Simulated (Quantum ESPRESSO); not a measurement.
**How the plane-wave cutoff moves the magnetism of Mn3Si**

Wanted: the cheapest choice of the plane-wave cutoff that holds the magnetic results of Mn3Si.

Program: Quantum ESPRESSO 7.5. Level of theory: PBE; plane waves with GBRV 1.5 PBE potentials, no spin-orbit coupling (settings of the first rung). Results are calculated unless marked as measured.

## 1. The starting structure

It takes space group Fm-3m (No. 225, cubic). The conventional cell has a = 5.722 Å, b = 5.722 Å, c = 5.722 Å, α = 90.00°, β = 90.00°, γ = 90.00°. Mn has 8 Mn at 2.48 Å and 6 Si at 2.86 Å nearest. Mn has 4 Si at 2.48 Å and 4 Mn at 2.48 Å nearest. Si has 14 Mn at 2.48 to 2.86 Å nearest. Farther neighbours are not listed.

The cell comes from the Crystallography Open Database.

## 2. Rung 1, start ferro +++

File pw.in:

```
&CONTROL
  calculation = 'scf'
  prefix = 'pwscf'
  outdir = './tmp'
  pseudo_dir = './pseudo'
  disk_io = 'nowf'
/
&SYSTEM
  ibrav = 0
  celldm(1) = 8
  nat = 4
  ntyp = 2
  ecutwfc = 18
  ecutrho = 126
  nbnd = 39
  occupations = 'smearing'
  smearing = 'fd'
  degauss = 0.00734986
  nspin = 2
  starting_magnetization(1) = 0.2333
  starting_magnetization(2) = 0
/
&ELECTRONS
  conv_thr = 8d-09
  electron_maxstep = 150
  mixing_beta = 0.3
/
ATOMIC_SPECIES
Mn     54.9380 mn_pbe_v1.5.uspp.F.UPF
Si     28.0850 si_pbe_v1.uspp.F.UPF
CELL_PARAMETERS alat
   0.0000000000000    0.6758133053193    0.6758133053193
   0.6758133053193    0.0000000000000    0.6758133053193
   0.6758133053193    0.6758133053193    0.0000000000000
ATOMIC_POSITIONS crystal
Mn      0.5000000000    0.5000000000    0.5000000000
Mn      0.2500000000    0.2500000000    0.2500000000
Mn      0.7500000000    0.7500000000    0.7500000000
Si      0.0000000000    0.0000000000    0.0000000000
K_POINTS automatic
8 8 8 0 0 0
```

Command:

```sh
$ OMP_NUM_THREADS=1 mpirun -n 2 pw.x -nk 2 -in pw.in > pw.out
```

What it wrote:

```text
Program PWSCF v.7.5 starts

     Message from routine setup:
     using ibrav=0 with symmetry is DISCOURAGED, use correct ibrav instead

     K-points division:     npool     =       2
     Subspace diagonalization in iterative solution of the eigenvalue problem:

     bravais-lattice index     =            0
     lattice parameter (alat)  =       8.0000  a.u.
     unit-cell volume          =     316.0677 (a.u.)^3
     number of atoms/cell      =            4
     number of atomic types    =            2
     number of electrons       =        49.00
     number of Kohn-Sham states=           39
     kinetic-energy cutoff     =      18.0000  Ry
     charge density cutoff     =     126.0000  Ry
     scf convergence threshold =      8.0E-09
     mixing beta               =       0.3000
     number of iterations used =            8  plain     mixing
     Exchange-correlation= SLA  PW   PBE  PBE
                           (   1   4   3   4   0   0   0)

     celldm(1)=   8.000000  celldm(2)=   0.000000  celldm(3)=   0.000000
     celldm(4)=   0.000000  celldm(5)=   0.000000  celldm(6)=   0.000000

     crystal axes: (cart. coord. in units of alat)
               a(1) = (   0.000000   0.675813   0.675813 )
               a(2) = (   0.675813   0.000000   0.675813 )
               a(3) = (   0.675813   0.675813   0.000000 )

     reciprocal axes: (cart. coord. in units 2 pi/alat)
               b(1) = ( -0.739849  0.739849  0.739849 )
               b(2) = (  0.739849 -0.739849  0.739849 )
               b(3) = (  0.739849  0.739849 -0.739849 )

     PseudoPot. # 1 for Mn read from file:
     mn_pbe_v1.5.uspp.F.UPF
     Pseudo is Ultrasoft + core correction, Zval = 15.0

     PseudoPot. # 2 for Si read from file:
     si_pbe_v1.uspp.F.UPF
     Pseudo is Ultrasoft + core correction, Zval =  4.0

     atomic species   valence    mass     pseudopotential
     Mn               15.00    54.93800     Mn( 1.00)
     Si                4.00    28.08500     Si( 1.00)

     Starting magnetic structure
     atomic species   magnetization
     Mn              0.233
     Si              0.000

     48 Sym. Ops., with inversion, found

   Cartesian axes

     site n.     atom                  positions (alat units)
         1        Mn     tau(   1) = (   0.6758133   0.6758133   0.6758133  )
         2        Mn     tau(   2) = (   0.3379067   0.3379067   0.3379067  )
         3        Mn     tau(   3) = (   1.0137200   1.0137200   1.0137200  )
         4        Si     tau(   4) = (   0.0000000   0.0000000   0.0000000  )

     number of k points=    29  Fermi-Dirac smearing, width (Ry)=  0.0073
                       cart. coord. in units 2pi/alat
        k(    1) = (   0.0000000   0.0000000   0.0000000), wk =   0.0019531
        k(    2) = (   0.0924812   0.0924812  -0.0924812), wk =   0.0156250
        k(    3) = (   0.1849623   0.1849623  -0.1849623), wk =   0.0156250
        k(    4) = (   0.2774435   0.2774435  -0.2774435), wk =   0.0156250
        k(    5) = (  -0.3699246  -0.3699246   0.3699246), wk =   0.0078125
        [... 24 further k-points ...]

     Dense  grid:     7631 G-vectors     FFT dimensions: (  27,  27,  27)

     Smooth grid:     3287 G-vectors     FFT dimensions: (  24,  24,  24)

     Check: negative core charge=   -0.000552
     Generating pointlists ...
     new r_m :   0.2414 (alat units)  1.9314 (a.u.) for type    1
     new r_m :   0.2414 (alat units)  1.9314 (a.u.) for type    2

     Initial potential from superposition of free atoms

     starting charge      47.4991, renormalised to      49.0000
     Starting wfcs are   43 randomized atomic wfcs

     Self-consistent Calculation

     iteration #  1     ecut=    18.00 Ry     beta= 0.30
     Davidson diagonalization with overlap
     ethr =  1.00E-02,  avg # of iterations =  4.4

     total energy              =    -634.01039700 Ry
     estimated scf accuracy    <      12.91327912 Ry

     total magnetization       =     3.19 Bohr mag/cell
     absolute magnetization    =     3.33 Bohr mag/cell

     iteration #  2     ecut=    18.00 Ry     beta= 0.30
     Davidson diagonalization with overlap
     ethr =  1.00E-02,  avg # of iterations =  2.0

     total energy              =    -636.46641659 Ry
     estimated scf accuracy    <       1.19528897 Ry

     total magnetization       =     7.10 Bohr mag/cell
     absolute magnetization    =     7.33 Bohr mag/cell

     [... further iterations left out ...]

     iteration # 84     ecut=    18.00 Ry     beta= 0.30
     Davidson diagonalization with overlap
     ethr =  7.79E-10,  avg # of iterations =  2.0

     total energy              =    -636.59210909 Ry
     estimated scf accuracy    <       0.00000002 Ry

     total magnetization       =     1.12 Bohr mag/cell
     absolute magnetization    =     4.52 Bohr mag/cell

     iteration # 85     ecut=    18.00 Ry     beta= 0.30
     Davidson diagonalization with overlap
     ethr =  4.29E-11,  avg # of iterations =  2.0

     Magnetic moment per site  (integrated on atomic sphere of radius R)
     atom   1 (R=0.241)  charge= 13.4411  magn=  2.7081
     atom   2 (R=0.241)  charge= 13.5217  magn= -0.7993
     atom   3 (R=0.241)  charge= 13.5217  magn= -0.7993
     atom   4 (R=0.241)  charge=  2.1455  magn=  0.0275

     End of self-consistent calculation

     [... lines left out ...]
     the Fermi energy is    17.2041 ev

!    total energy              =    -636.59211209 Ry
     estimated scf accuracy    <          2.3E-09 Ry
     smearing contrib. (-TS)   =      -0.01096436 Ry
     internal energy E=F+TS    =    -636.58114773 Ry

     The total energy is F=E-TS. E is the sum of the following terms:
     one-electron contribution =    -288.11857771 Ry
     hartree contribution      =     168.95000173 Ry
     xc contribution           =     -82.42793854 Ry
     ewald contribution        =    -434.98463320 Ry

     total magnetization       =     1.12 Bohr mag/cell
     absolute magnetization    =     4.53 Bohr mag/cell

     convergence has been achieved in  85 iterations

=------------------------------------------------------------------------------=
   JOB DONE.
=------------------------------------------------------------------------------=
```

Run time: 2.8 min. Hardware: 2 MPI ranks of Arm Neoverse N1, shared host; peak memory 0.14 GiB; 5.6 min of CPU time.

Spin moment in the atom's sphere by atom:

```csv
atom,spin moment in the atom's sphere (μB)
Mn1,2.71
Mn2,-0.80
Mn3,-0.80
Si4,0.03
```

This step gave:

```
magnetization : 1.124 μB
final state   : ferrimagnetic
```

The typed signs were not kept.

## 3. Rung 1, start ferri +--

File pw.in:

```
&CONTROL
  calculation = 'scf'
  prefix = 'pwscf'
  outdir = './tmp'
  pseudo_dir = './pseudo'
  disk_io = 'nowf'
/
&SYSTEM
  ibrav = 0
  celldm(1) = 8
  nat = 4
  ntyp = 3
  ecutwfc = 18
  ecutrho = 126
  nbnd = 35
  occupations = 'smearing'
  smearing = 'fd'
  degauss = 0.00734986
  nspin = 2
  starting_magnetization(1) = 0.2333
  starting_magnetization(2) = -0.2333
  starting_magnetization(3) = 0
/
&ELECTRONS
  conv_thr = 8d-09
  electron_maxstep = 150
  mixing_beta = 0.3
/
ATOMIC_SPECIES
Mn1    54.9380 mn_pbe_v1.5.uspp.F.UPF
Mn2    54.9380 mn_pbe_v1.5.uspp.F.UPF
Si     28.0850 si_pbe_v1.uspp.F.UPF
CELL_PARAMETERS alat
   0.0000000000000    0.6758133053193    0.6758133053193
   0.6758133053193    0.0000000000000    0.6758133053193
   0.6758133053193    0.6758133053193    0.0000000000000
ATOMIC_POSITIONS crystal
Mn1     0.5000000000    0.5000000000    0.5000000000
Mn2     0.2500000000    0.2500000000    0.2500000000
Mn2     0.7500000000    0.7500000000    0.7500000000
Si      0.0000000000    0.0000000000    0.0000000000
K_POINTS automatic
8 8 8 0 0 0
```

What it wrote:

```text
     [... lines left out ...]
Program PWSCF v.7.5 starts
     [... lines left out ...]
     number of atoms/cell      =            4
     [... lines left out ...]
     number of electrons       =        49.00
     number of Kohn-Sham states=           35
     kinetic-energy cutoff     =      18.0000  Ry
     charge density cutoff     =     126.0000  Ry
     scf convergence threshold =      8.0E-09
     [... lines left out ...]
     48 Sym. Ops., with inversion, found
     [... lines left out ...]
     number of k points=    29  Fermi-Dirac smearing, width (Ry)=  0.0073
     [... lines left out ...]
     iteration # 19     ecut=    18.00 Ry     beta= 0.30
     [... lines left out ...]
     Magnetic moment per site  (integrated on atomic sphere of radius R)
     atom   1 (R=0.241)  charge= 13.4411  magn=  2.7091
     atom   2 (R=0.241)  charge= 13.5216  magn= -0.8000
     atom   3 (R=0.241)  charge= 13.5216  magn= -0.8000
     atom   4 (R=0.241)  charge=  2.1455  magn=  0.0275
     [... lines left out ...]
     the Fermi energy is    17.2045 ev
!    total energy              =    -636.59211211 Ry
     estimated scf accuracy    <          7.0E-10 Ry
     smearing contrib. (-TS)   =      -0.01096382 Ry
     [... lines left out ...]
     total magnetization       =     1.12 Bohr mag/cell
     absolute magnetization    =     4.53 Bohr mag/cell
     convergence has been achieved in  19 iterations
```

Elapsed: 33 s, on 2 MPI ranks; peak memory 0.14 GiB.

Spin moment in the atom's sphere by atom:

```csv
atom,spin moment in the atom's sphere (μB)
Mn1,2.71
Mn2,-0.80
Mn3,-0.80
Si4,0.03
```

This step gave:

```yaml
magnetization: 1.124 μB
final_state: ferrimagnetic
```

## 4. Rung 2, start ferro +++

File pw.in:

```
&CONTROL
  calculation = 'scf'
  prefix = 'pwscf'
  outdir = './tmp'
  pseudo_dir = './pseudo'
  disk_io = 'nowf'
/
&SYSTEM
  ibrav = 0
  celldm(1) = 8
  nat = 4
  ntyp = 2
  ecutwfc = 24
  ecutrho = 168
  nbnd = 39
  occupations = 'smearing'
  smearing = 'fd'
  degauss = 0.00734986
  nspin = 2
  starting_magnetization(1) = 0.2333
  starting_magnetization(2) = 0
/
&ELECTRONS
  conv_thr = 8d-09
  electron_maxstep = 150
  mixing_beta = 0.3
/
ATOMIC_SPECIES
Mn     54.9380 mn_pbe_v1.5.uspp.F.UPF
Si     28.0850 si_pbe_v1.uspp.F.UPF
CELL_PARAMETERS alat
   0.0000000000000    0.6758133053193    0.6758133053193
   0.6758133053193    0.0000000000000    0.6758133053193
   0.6758133053193    0.6758133053193    0.0000000000000
ATOMIC_POSITIONS crystal
Mn      0.5000000000    0.5000000000    0.5000000000
Mn      0.2500000000    0.2500000000    0.2500000000
Mn      0.7500000000    0.7500000000    0.7500000000
Si      0.0000000000    0.0000000000    0.0000000000
K_POINTS automatic
8 8 8 0 0 0
```

What it wrote:

```text
     [... lines left out ...]
Program PWSCF v.7.5 starts
     [... lines left out ...]
     number of atoms/cell      =            4
     [... lines left out ...]
     number of electrons       =        49.00
     number of Kohn-Sham states=           39
     kinetic-energy cutoff     =      24.0000  Ry
     charge density cutoff     =     168.0000  Ry
     scf convergence threshold =      8.0E-09
     [... lines left out ...]
     48 Sym. Ops., with inversion, found
     [... lines left out ...]
     number of k points=    29  Fermi-Dirac smearing, width (Ry)=  0.0073
     [... lines left out ...]
     iteration # 85     ecut=    24.00 Ry     beta= 0.30
     [... lines left out ...]
     Magnetic moment per site  (integrated on atomic sphere of radius R)
     atom   1 (R=0.241)  charge= 13.3261  magn=  2.5970
     atom   2 (R=0.241)  charge= 13.4023  magn= -0.8243
     atom   3 (R=0.241)  charge= 13.4023  magn= -0.8243
     atom   4 (R=0.241)  charge=  2.1394  magn=  0.0419
     [... lines left out ...]
     the Fermi energy is    17.1096 ev
!    total energy              =    -642.51145201 Ry
     estimated scf accuracy    <          2.8E-09 Ry
     smearing contrib. (-TS)   =      -0.00698815 Ry
     [... lines left out ...]
     total magnetization       =     1.03 Bohr mag/cell
     absolute magnetization    =     4.54 Bohr mag/cell
     convergence has been achieved in  85 iterations
```

Wall time 3.5 min (2 MPI ranks); peak memory 0.16 GiB.

Read from the output:

```yaml
magnetization: 1.033 μB
final_state: ferrimagnetic
largest_moment: 2.597 μB
```

The typed signs were not kept.

## 5. Rung 2, start ferri +--

File pw.in:

```
&CONTROL
  calculation = 'scf'
  prefix = 'pwscf'
  outdir = './tmp'
  pseudo_dir = './pseudo'
  disk_io = 'nowf'
/
&SYSTEM
  ibrav = 0
  celldm(1) = 8
  nat = 4
  ntyp = 3
  ecutwfc = 24
  ecutrho = 168
  nbnd = 35
  occupations = 'smearing'
  smearing = 'fd'
  degauss = 0.00734986
  nspin = 2
  starting_magnetization(1) = 0.2333
  starting_magnetization(2) = -0.2333
  starting_magnetization(3) = 0
/
&ELECTRONS
  conv_thr = 8d-09
  electron_maxstep = 150
  mixing_beta = 0.3
/
ATOMIC_SPECIES
Mn1    54.9380 mn_pbe_v1.5.uspp.F.UPF
Mn2    54.9380 mn_pbe_v1.5.uspp.F.UPF
Si     28.0850 si_pbe_v1.uspp.F.UPF
CELL_PARAMETERS alat
   0.0000000000000    0.6758133053193    0.6758133053193
   0.6758133053193    0.0000000000000    0.6758133053193
   0.6758133053193    0.6758133053193    0.0000000000000
ATOMIC_POSITIONS crystal
Mn1     0.5000000000    0.5000000000    0.5000000000
Mn2     0.2500000000    0.2500000000    0.2500000000
Mn2     0.7500000000    0.7500000000    0.7500000000
Si      0.0000000000    0.0000000000    0.0000000000
K_POINTS automatic
8 8 8 0 0 0
```

What it wrote:

```text
     [... lines left out ...]
Program PWSCF v.7.5 starts
     [... lines left out ...]
     number of atoms/cell      =            4
     [... lines left out ...]
     number of electrons       =        49.00
     number of Kohn-Sham states=           35
     kinetic-energy cutoff     =      24.0000  Ry
     charge density cutoff     =     168.0000  Ry
     scf convergence threshold =      8.0E-09
     [... lines left out ...]
     48 Sym. Ops., with inversion, found
     [... lines left out ...]
     number of k points=    29  Fermi-Dirac smearing, width (Ry)=  0.0073
     [... lines left out ...]
     iteration # 24     ecut=    24.00 Ry     beta= 0.30
     [... lines left out ...]
     Magnetic moment per site  (integrated on atomic sphere of radius R)
     atom   1 (R=0.241)  charge= 13.3261  magn=  2.5969
     atom   2 (R=0.241)  charge= 13.4023  magn= -0.8242
     atom   3 (R=0.241)  charge= 13.4023  magn= -0.8242
     atom   4 (R=0.241)  charge=  2.1394  magn=  0.0418
     [... lines left out ...]
     the Fermi energy is    17.1095 ev
!    total energy              =    -642.51145201 Ry
     estimated scf accuracy    <          1.2E-09 Ry
     smearing contrib. (-TS)   =      -0.00698972 Ry
     [... lines left out ...]
     total magnetization       =     1.03 Bohr mag/cell
     absolute magnetization    =     4.54 Bohr mag/cell
     convergence has been achieved in  24 iterations
```

It took 55 s on 2 MPI ranks; peak memory 0.16 GiB.

Numbers from this step:

```yaml
magnetization: 1.034 μB
final_state: ferrimagnetic
largest_moment: 2.597 μB
```

## 6. Rung 3, start ferro +++

File pw.in:

```
&CONTROL
  calculation = 'scf'
  prefix = 'pwscf'
  outdir = './tmp'
  pseudo_dir = './pseudo'
  disk_io = 'nowf'
/
&SYSTEM
  ibrav = 0
  celldm(1) = 8
  nat = 4
  ntyp = 2
  ecutwfc = 32
  ecutrho = 224
  nbnd = 39
  occupations = 'smearing'
  smearing = 'fd'
  degauss = 0.00734986
  nspin = 2
  starting_magnetization(1) = 0.2333
  starting_magnetization(2) = 0
/
&ELECTRONS
  conv_thr = 8d-09
  electron_maxstep = 150
  mixing_beta = 0.3
/
ATOMIC_SPECIES
Mn     54.9380 mn_pbe_v1.5.uspp.F.UPF
Si     28.0850 si_pbe_v1.uspp.F.UPF
CELL_PARAMETERS alat
   0.0000000000000    0.6758133053193    0.6758133053193
   0.6758133053193    0.0000000000000    0.6758133053193
   0.6758133053193    0.6758133053193    0.0000000000000
ATOMIC_POSITIONS crystal
Mn      0.5000000000    0.5000000000    0.5000000000
Mn      0.2500000000    0.2500000000    0.2500000000
Mn      0.7500000000    0.7500000000    0.7500000000
Si      0.0000000000    0.0000000000    0.0000000000
K_POINTS automatic
8 8 8 0 0 0
```

What it wrote:

```text
     [... lines left out ...]
Program PWSCF v.7.5 starts
     [... lines left out ...]
     number of atoms/cell      =            4
     [... lines left out ...]
     number of electrons       =        49.00
     number of Kohn-Sham states=           39
     kinetic-energy cutoff     =      32.0000  Ry
     charge density cutoff     =     224.0000  Ry
     scf convergence threshold =      8.0E-09
     [... lines left out ...]
     48 Sym. Ops., with inversion, found
     [... lines left out ...]
     number of k points=    29  Fermi-Dirac smearing, width (Ry)=  0.0073
     [... lines left out ...]
     iteration # 33     ecut=    32.00 Ry     beta= 0.30
     [... lines left out ...]
     Magnetic moment per site  (integrated on atomic sphere of radius R)
     atom   1 (R=0.241)  charge= 13.3170  magn=  2.6140
     atom   2 (R=0.241)  charge= 13.3897  magn= -0.8374
     atom   3 (R=0.241)  charge= 13.3897  magn= -0.8374
     atom   4 (R=0.241)  charge=  2.1385  magn=  0.0436
     [... lines left out ...]
     the Fermi energy is    17.1573 ev
!    total energy              =    -643.29072403 Ry
     estimated scf accuracy    <          2.6E-09 Ry
     smearing contrib. (-TS)   =      -0.00703366 Ry
     [... lines left out ...]
     total magnetization       =     1.03 Bohr mag/cell
     absolute magnetization    =     4.60 Bohr mag/cell
     convergence has been achieved in  33 iterations
```

The job ended after 2.1 min (2 MPI ranks; peak memory 0.21 GiB).

This step gave:

```
magnetization  : 1.025 μB
final state    : ferrimagnetic
largest moment : 2.614 μB
```

The typed signs were not kept.

(Part 1 of 2 ends here.)

[Logs and program files are shortened in this print: banners, set-up blocks, solver, clock and traceback lines can be left out without a mark of their own.]

[Logs are printed without paths, hosts, clocks, repeated set-up lines and the standing remarks that a program may print on its own settings, such as how far it seeks lower states.]

[Hosts, paths, dates, database ids (printed as entryN), source tags and the programs' standing remarks are cut or masked in the printed files.]

[Where a cell is said to come from a database of computed structures, the database is the Materials Project.]
